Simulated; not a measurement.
# Cd_Al in AlN (P6_3mc), charge +1, part 2 of 2

Aim: the structure, spin and electronic states of Cd_Al in AlN (P6_3mc) with charge +1. The model is a cell of 72 host atoms with 1 Al taken out and 1 Cd put in.

Plane-wave PAW DFT, r2SCAN; relaxation and single points of a defect supercell at fixed charge in a uniform background.

So far. Step 2 (Relaxing the atoms, r2SCAN): After 100 cycles the residual stands at 0.029, against 0.015 at cycle 51 and a least value of 0.0041. The cap of 100 cycles in the input ended the loop.

## Step 4: Single point on the relaxed structure

Level of this step: plane-wave PAW DFT, r2SCAN; single point of a charged defect supercell on the structure relaxed with r2SCAN; PAW set soft_1.

The relaxed structure is kept and the sampling changed to a 2×2×2 shifted mesh. This run also reports how far each state near the gap is spread.

The sampling is now a 2×2×2 shifted mesh.

The input, qp1.point/input.yaml:

```yaml
crystal:
  checkpoint: "../qp1.relax_smeared.run"
  host: checkpoint
total_charge: 1
basis:
  ecutwfc: 500
  xc_grid: 2
hamiltonian:
  xc: r2scan
  pseudopotentials: { kind: paw, paw: { folder: soft_1 } }
kpoints:
  mp_grid: { grid: [2, 2, 2], shift: [0.5, 0.5, 0.5] }
scf:
  occupations: { method: fermi_dirac, width: 0.01 }
  max_iter: 100
output:
  forces: true
  eigenvalues: true
  charged_corrections:
    epsilon: [4.49, 4.49, 4.72]
    static_epsilon: [8.15, 8.15, 9.65]
    defect_position: [0.444444, 0.555556, 0.499602]
  eigenstates: { localisation: true }
  populations: true
  band_densities: [{ bands: [v1, v1] }, { bands: [c1, c1] }]
  write_density: true
  write_potential: true
  volumetric_format: npy
  elf: true
checkpoint:
  read: "../qp1.relax_smeared.run"
  write: "../qp1.point.run"
  compress: false
  write_wavefunctions: false
  write_every: 100000
```

On the command line:

```
dft run input.yaml --threads 4 --pin off --max-ram 7536MiB --backend cpu --events-out ev --progress --plain --runs-dir out
```

Numbers of over 12 decimals in the logs are rounded to 6 here.

What it wrote:

```text
[...]
crystal.checkpoint: the structure is that of <dir>, a `relax` run, at its step 9: its result, under r2scan at a charge of 1 e; 72 atoms read, 0 with a starting moment; crystal.structure_sha256 for this input is
[...]
Crystal: 72 atoms, lattice volume = 748.907 Å³
Basis set: ecut = 500 eV, 18913 PW (Γ), exchange–correlation on 144×144×150 points (8 copies of the dense FFT grid, shifted against one another)
Bands: 224, of which v1, the nominal top of the filled ones, is band 152 counted from 1 (151 counted from 0)
Symmetry: 1 space group operations
[...]
k-points: 4 of 8 (time reversal used)
[...]
Stability of the state it starts from, as read at its close in the unpolarized treatment: not read negative (Ritz values of 1 − χ₀K, real part plus size of imaginary part, from 1.1 to 1.2, by its mixing steps under no symmetry)
[...]
SCF iter  15: F=-41153.957453 eV  HF=-41153.957453 eV  |F-HF|=2.04e-8  |Δ(HF+E_count)|=  3.64e-10  Δρ=1.95e-6  dr2=3.03e-8  dr2_τ=5.31e-10  ethr=3.29e-11  ⟨swp⟩=13.5  Hψ=6020  notcnv=0
SCF 1 converged in 15 iterations: F = -41153.957453 eV  dr2 = 3.03e-8
[...]
SCF converged after 15 iterations
Free energy (F): -41153.957453 eV
[...]
Internal energy: -41153.935490 eV  (E = F + TS)
E sigma→0 (E₀):  -41153.946472 eV
Entropy (-TS):   -0.021963 eV (-0.305 meV/atom)
Fermi energy:    7.222055 eV
[...]
--- Forces (eV/Å), atoms counted from 1 ---
  atom   1  Al     0.08729834    -0.03212084    -0.01966891
  atom   2  Al     0.28958753    -0.07374543     0.19985410
  [... 6 atoms left out ...]
  atom   9  Al    -0.08810889     0.10075865    -0.06872322
  [... 1 atom left out ...]
  atom  11  N     -0.19949534     0.31968404    -0.19810071
  [... 1 atom left out ...]
  atom  13  Al     0.07636485     0.02978142     0.00849302
  [... 20 atoms left out ...]
  atom  34  Cd     0.19856060    -0.10498817     0.04633211
  atom  35  N      0.06962901    -0.06474557     0.20470093
  atom  36  N     -0.02478826     0.01843135     0.05654680
  atom  37  Al    -0.09307714     0.07649700     0.03981456
  [... 2 atoms left out ...]
  atom  40  N      0.23106838    -0.15510590     0.03635888
  atom  41  Al    -0.13009842     0.03957882    -0.02846499
  [... 1 atom left out ...]
  atom  43  N     -0.36988210    -0.01598225    -0.20747538
  [... 29 atoms left out ...]
  max |Σ_I F_I| component: 3.58e-2 eV/Å
[...]
F Makov-Payne    = n/a  (the rows are of the electrons' constant alone; dft place-levels tells what screens the charge)
[...]
--- Band table (eV) ---
[...]
[... further k-points left out ...]
--- Löwdin populations: 72 sites ---
  site symbol       q [e]
     0     Al      1.8532
     1     Al      1.8802
  [... 6 atoms left out ...]
     8     Al      1.8807
  [... 1 atom left out ...]
    10      N      6.0445
  [... 1 atom left out ...]
    12     Al      1.8779
  [... 20 atoms left out ...]
    33     Cd     18.3958
    34      N      6.0528
    35      N      6.0446
    36     Al      1.8795
  [... 2 atoms left out ...]
    39      N      5.9886
    40     Al      1.8812
  [... 1 atom left out ...]
    42      N      6.0380
  [... 29 atoms left out ...]
  spilling = 0.008173 (of n_electrons = 304.000000)
--- Band densities, each state counted as filled ---
  window                                       electrons  max residual (eV)  cut levels
  bands: [v1, v1]                               2.000000             6.0e-9           0
  bands: [c1, c1]                               2.000000             7.0e-9           0
```

It took 1.8 min on 4 threads of Arm Neoverse V1, shared host; peak memory 4.1 GiB.

Under r2SCAN at a 2×2×2 shifted mesh the largest force component on this structure is 0.37 eV/Å, so it isn't at rest in these settings.

From eigenstates.tsv, first k-point; energies on the run's zero. The participation number counts the atoms that a state is spread over, of 72; bands count from 0.

| spin | band | energy (eV) | occupation | participation | largest share on | share |
| --- | --- | --- | --- | --- | --- | --- |
| both | 147 | 6.688 | 2.00 | 41.8 | N55 | 0.04 |
| both | 148 | 6.750 | 2.00 | 35.5 | N11 | 0.08 |
| both | 149 | 6.825 | 2.00 | 37.5 | N23 | 0.04 |
| both | 150 | 6.926 | 2.00 | 36.1 | N11 | 0.08 |
| both | 151 | 7.198 | 1.84 | 9.5 | N35 | 0.23 |
| both | 152 | 7.229 | 0.69 | 11.1 | N40 | 0.24 |
| both | 153 | 12.945 | 0.00 | 23.9 | Cd34 | 0.14 |
| both | 154 | 13.166 | 0.00 | 67.2 | Al37 | 0.02 |
| both | 155 | 13.210 | 0.00 | 64.6 | Al45 | 0.03 |
| both | 156 | 13.412 | 0.00 | 61.9 | Al18 | 0.03 |
| both | 157 | 13.509 | 0.00 | 65.5 | Al57 | 0.03 |

Valence electrons by atom (Löwdin), nearest atoms first, with the excess over far atoms of the same element, which can also hold differences between inequivalent host sites (the log counts sites from 0):

| atom | distance from the centre (Å) | electrons | excess |
| --- | --- | --- | --- |
| Cd34 | 0.04 | 18.396 | - |
| N35 | 2.13 | 6.053 | -0.003 |
| N11 | 2.14 | 6.045 | -0.011 |
| N43 | 2.15 | 6.038 | -0.018 |
| N40 | 2.15 | 5.989 | -0.067 |
| N36 | 3.05 | 6.045 | -0.011 |
| Al37 | 3.12 | 1.880 | 0.027 |
| Al9 | 3.12 | 1.881 | 0.028 |

Electrostatic potential energy in the ac plane at fractional y = 0.556, through the centre, with atoms of Al and N and Cd within 0.45 Å of it. With pseudopotentials it is smooth inside the atoms' cores, unlike the true potential.

Ten even steps from '_' (-35 eV) to '@' (11 eV), each cell a mean:
```
##**%%@@####@@@@@@####@@%%**##@@@@%%**##@@%%**%%@@@@
@@##******%%@@@@@@%%******##@@@@@@@@%%******##@@@@@@
@@@@%%%%@@@@@@@@@@@@@@%%%%@@@@@@@@@@@@%%%%%%@@@@@@@@
@@@@@@@@@@@@@@@@@@@@@@@@@@@@@@@@@@@@@@@@@@@@@@@@@@@@
@@@@@@@@@@@@%%%%%%@@@@%%@@@@@@%%%%%%@@@@@@@@@@%%%%%%
%%%%##**%%%%####%%%%++::--##%%####%%@@%%**%%@@%%####
%%++..__--%%%%##%%%%::____++%%%%##%%##::__::##%%####
@@++____::%%@@@@@@@@==..::##@@@@@@@@##..__..##@@@@@@
@@%%====##@@@@@@@@@@%%##%%@@@@@@@@@@@@++--++@@@@@@@@
@@%%####%%@@@@@@@@@@##**##%%@@@@@@@@@@######%%@@@@@@
%%**####**##@@@@@@**==----++%%@@@@@@##**##****%%@@@@
####@@@@##**@@@@%%++--..::--**@@@@%%**%%@@@@**%%@@@@
##**%%@@**##@@@@%%++--::::==##@@@@%%**##@@%%**%%@@@@
@@##****##%%@@@@@@##++====**%%@@@@@@%%******##@@@@@@
@@@@%%%%@@@@@@@@@@@@%%##%%@@@@@@@@@@@@@@%%%%@@@@@@@@
@@@@@@@@@@@@@@@@@@@@@@@@@@@@@@@@@@@@@@@@@@@@@@@@@@@@
@@@@@@@@@@@@%%%%%%@@@@@@@@@@@@%%%%@@@@@@@@@@@@%%%%%%
%%@@####%%@@####%%@@%%**##%%%%####%%@@%%##%%@@%%####
%%**..__==%%%%##%%%%--__..++%%####%%##--__::##%%####
@@++____::%%@@%%@@%%--____++@@@@%%@@##..__..##@@@@@@
@@%%==--##@@@@@@@@@@##==++%%@@@@@@@@@@++--++@@@@@@@@
@@%%####%%@@@@@@@@@@%%####%%@@@@@@@@@@######@@@@@@@@
%%**####**##@@@@@@##**####**%%@@@@@@##**##**##%%@@@@
####@@@@##**@@@@@@**##@@@@**##@@@@%%**%%@@@@**%%@@@@
```
Columns run along a (9.3 Å; values clipped at the 3rd and 97th percentile), rows up along c (10.0 Å). Atoms in or near the plane, at fractional coordinates: Al at (0.11, 0.50), N at (0.11, 0.19), Al at (0.11, 0.00), N at (0.11, 0.69), Cd at (0.44, 0.50), N at (0.44, 0.19), Al at (0.44, 0.00), N at (0.44, 0.72), Al at (0.78, 0.50), N at (0.78, 0.19), Al at (0.78, 0.00), N at (0.78, 0.69).

Valence density in the ac plane at fractional y = 0.556, through the centre, with atoms of Al and N and Cd within 0.45 Å of it. It is the smooth field of the valence electrons, not physical close to the nuclei.

Ten steps, logarithmic in the rise over the least value, from '0' (0 e/Å³) to '9' (21 e/Å³), each cell a mean:
```
21000122210001222210001222
11001122210001122210001222
10000111110000111100001111
00000000000000000000000000
01111000012221100011111000
12343210124553210123432100
24555311135664211235553211
24565310124553200235653201
13453200012332100124542100
11222100012332000012321000
00000000136774200001100000
10000111148997311100000111
21000111247996311110001222
11001111124653111110001222
10000111111211011110000111
00000000000000000000000000
01111000001111000001111000
12333110123432100123332100
24554310135554211135553211
24565310135654210135654211
13454200023443100124543100
12232100012221000012321000
00111000000000000001110000
10000111110000111110001111
```
Columns run along a (9.3 Å), rows up along c (10.0 Å). Atoms in or near the plane, at fractional coordinates: Al at (0.11, 0.50), N at (0.11, 0.19), Al at (0.11, 0.00), N at (0.11, 0.69), Cd at (0.44, 0.50), N at (0.44, 0.19), Al at (0.44, 0.00), N at (0.44, 0.72), Al at (0.78, 0.50), N at (0.78, 0.19), Al at (0.78, 0.00), N at (0.78, 0.69).

ELF in the ac plane at fractional y = 0.556, through the centre, with atoms of Al and N and Cd within 0.45 Å of it. It is the smooth field of the valence electrons, not physical close to the nuclei.

Values, 13 rows by 16 columns, each cell a mean:
```
0.60 0.07 0.12 0.64 0.73 0.69 0.20 0.05 0.48 0.73 0.73 0.42 0.04 0.27 0.72 0.74
0.32 0.10 0.11 0.34 0.49 0.35 0.14 0.11 0.23 0.45 0.47 0.22 0.08 0.17 0.44 0.53
0.33 0.47 0.47 0.32 0.14 0.35 0.56 0.58 0.50 0.21 0.19 0.40 0.48 0.42 0.24 0.15
0.79 0.58 0.64 0.74 0.23 0.68 0.68 0.40 0.82 0.39 0.45 0.80 0.49 0.76 0.59 0.25
0.67 0.70 0.73 0.63 0.16 0.35 0.56 0.55 0.51 0.19 0.35 0.75 0.65 0.76 0.45 0.17
0.25 0.44 0.44 0.23 0.11 0.16 0.30 0.36 0.23 0.12 0.15 0.34 0.48 0.38 0.20 0.18
0.48 0.06 0.07 0.46 0.41 0.22 0.58 0.79 0.34 0.26 0.54 0.28 0.06 0.15 0.65 0.69
0.51 0.10 0.16 0.52 0.52 0.21 0.25 0.31 0.18 0.39 0.61 0.41 0.07 0.26 0.63 0.67
0.18 0.16 0.15 0.18 0.24 0.16 0.17 0.18 0.15 0.22 0.26 0.15 0.15 0.15 0.24 0.31
0.64 0.70 0.71 0.58 0.17 0.52 0.73 0.69 0.70 0.30 0.30 0.67 0.69 0.72 0.45 0.18
0.77 0.49 0.57 0.73 0.23 0.62 0.68 0.41 0.78 0.38 0.42 0.78 0.37 0.71 0.59 0.24
0.49 0.80 0.77 0.42 0.10 0.30 0.71 0.80 0.56 0.15 0.18 0.61 0.81 0.72 0.29 0.10
0.26 0.11 0.11 0.31 0.46 0.38 0.11 0.12 0.21 0.45 0.43 0.18 0.13 0.12 0.38 0.44
```
Columns run along a (9.3 Å), rows up along c (10.0 Å). Atoms in or near the plane, at fractional coordinates: Al at (0.11, 0.50), N at (0.11, 0.19), Al at (0.11, 0.00), N at (0.11, 0.69), Cd at (0.44, 0.50), N at (0.44, 0.19), Al at (0.44, 0.00), N at (0.44, 0.72), Al at (0.78, 0.50), N at (0.78, 0.19), Al at (0.78, 0.00), N at (0.78, 0.69).

From the caveats of place-levels on the r2SCAN run of this state at a 2×2×2 shifted mesh, each cut to its opening words:

- charge +1: it parts from the run at its places by a charge that spreads by about 1.7 Å along one vector (1.4 Å or more is wide), by its potential at epsilon [4.49, 4.49, [...]
- charge +1: the host's ions (past the first shell or, of a walk that freed a part, those that it held) aren't shown at rest: they stand up to 0.071 Å off their sites, 1.67 [...]
- charge +1: its displacements don't fall off away from the defect: farther atoms stand 0.016 Å off the host's places

## Step 5: Outcome

- charge: +1
- total moment: none, the run has no spin polarisation
- energy over the lowest state of this charge, uncorrected: 0.28 eV
- energy gained in the first finished relaxation of this state as set up: 4.79 eV, from the randomly displaced start
- largest displacement from the ideal sites: 0.26 Å
- neighbours of Cd34: N 2.12, N 2.13, N 2.14, N 2.18, N 3.02, Al 3.09, Al 3.09, Al 3.12, Al 3.12, Al 3.12, Al 3.15, Al 3.15 Å
- correction by place-levels, image charge and alignment (r2SCAN): 0.46 eV
- move of Cd34 off its site: 0.04 Å
- states at the filling edge: filled in part

At charge +1 the cell relaxes by 4.79 eV from its start (a figure that depends in part on that start) in its first finished relaxation; after the last one (r2SCAN) atoms stand up to 0.26 Å from the ideal sites. place-levels (r2SCAN) holds charge +1 at 2 μB (lowest) and 0 μB (0.26 eV over the lowest), and puts (+1/0) at 0.09 eV above the valence top, with a gap of 4.88 eV. Another run of this charge, with another spin or start, lies 0.28 eV lower under r2SCAN at a 2×2×2 shifted mesh, so this is not the ground state. The energy fell by 4.793 eV from the randomly displaced start; against the sites as typed, N43 ends farthest off, by 0.26 Å, once the mean shift is taken out. Under r2SCAN at a 2×2×2 shifted mesh, some levels at the filling edge are filled in part, under a smearing of 0.01 eV. Fixed occupations did not converge here, and a width of 0.01 eV did. Keep in mind: r2SCAN makes the gap too small and tends to spread out bound carriers; spin–orbit coupling, which can matter with heavy atoms, is left out; force components of up to 0.37 eV/Å remain in a run at the final settings.

[Logs are printed without paths, hosts, clocks, repeated set-up lines and the standing remarks that a program may print on its own settings, such as how far it seeks lower states.]

[Hosts, paths, dates, database ids (printed as entryN), source tags and the programs' standing remarks are cut or masked in the printed files.]

[A defect's name tells the site on which it was built; relaxed atoms can leave that site.]

[For some hosts the program warned that the k-mesh of the response run may be too coarse for force constants and the static dielectric constant; such warnings are not shown here.]
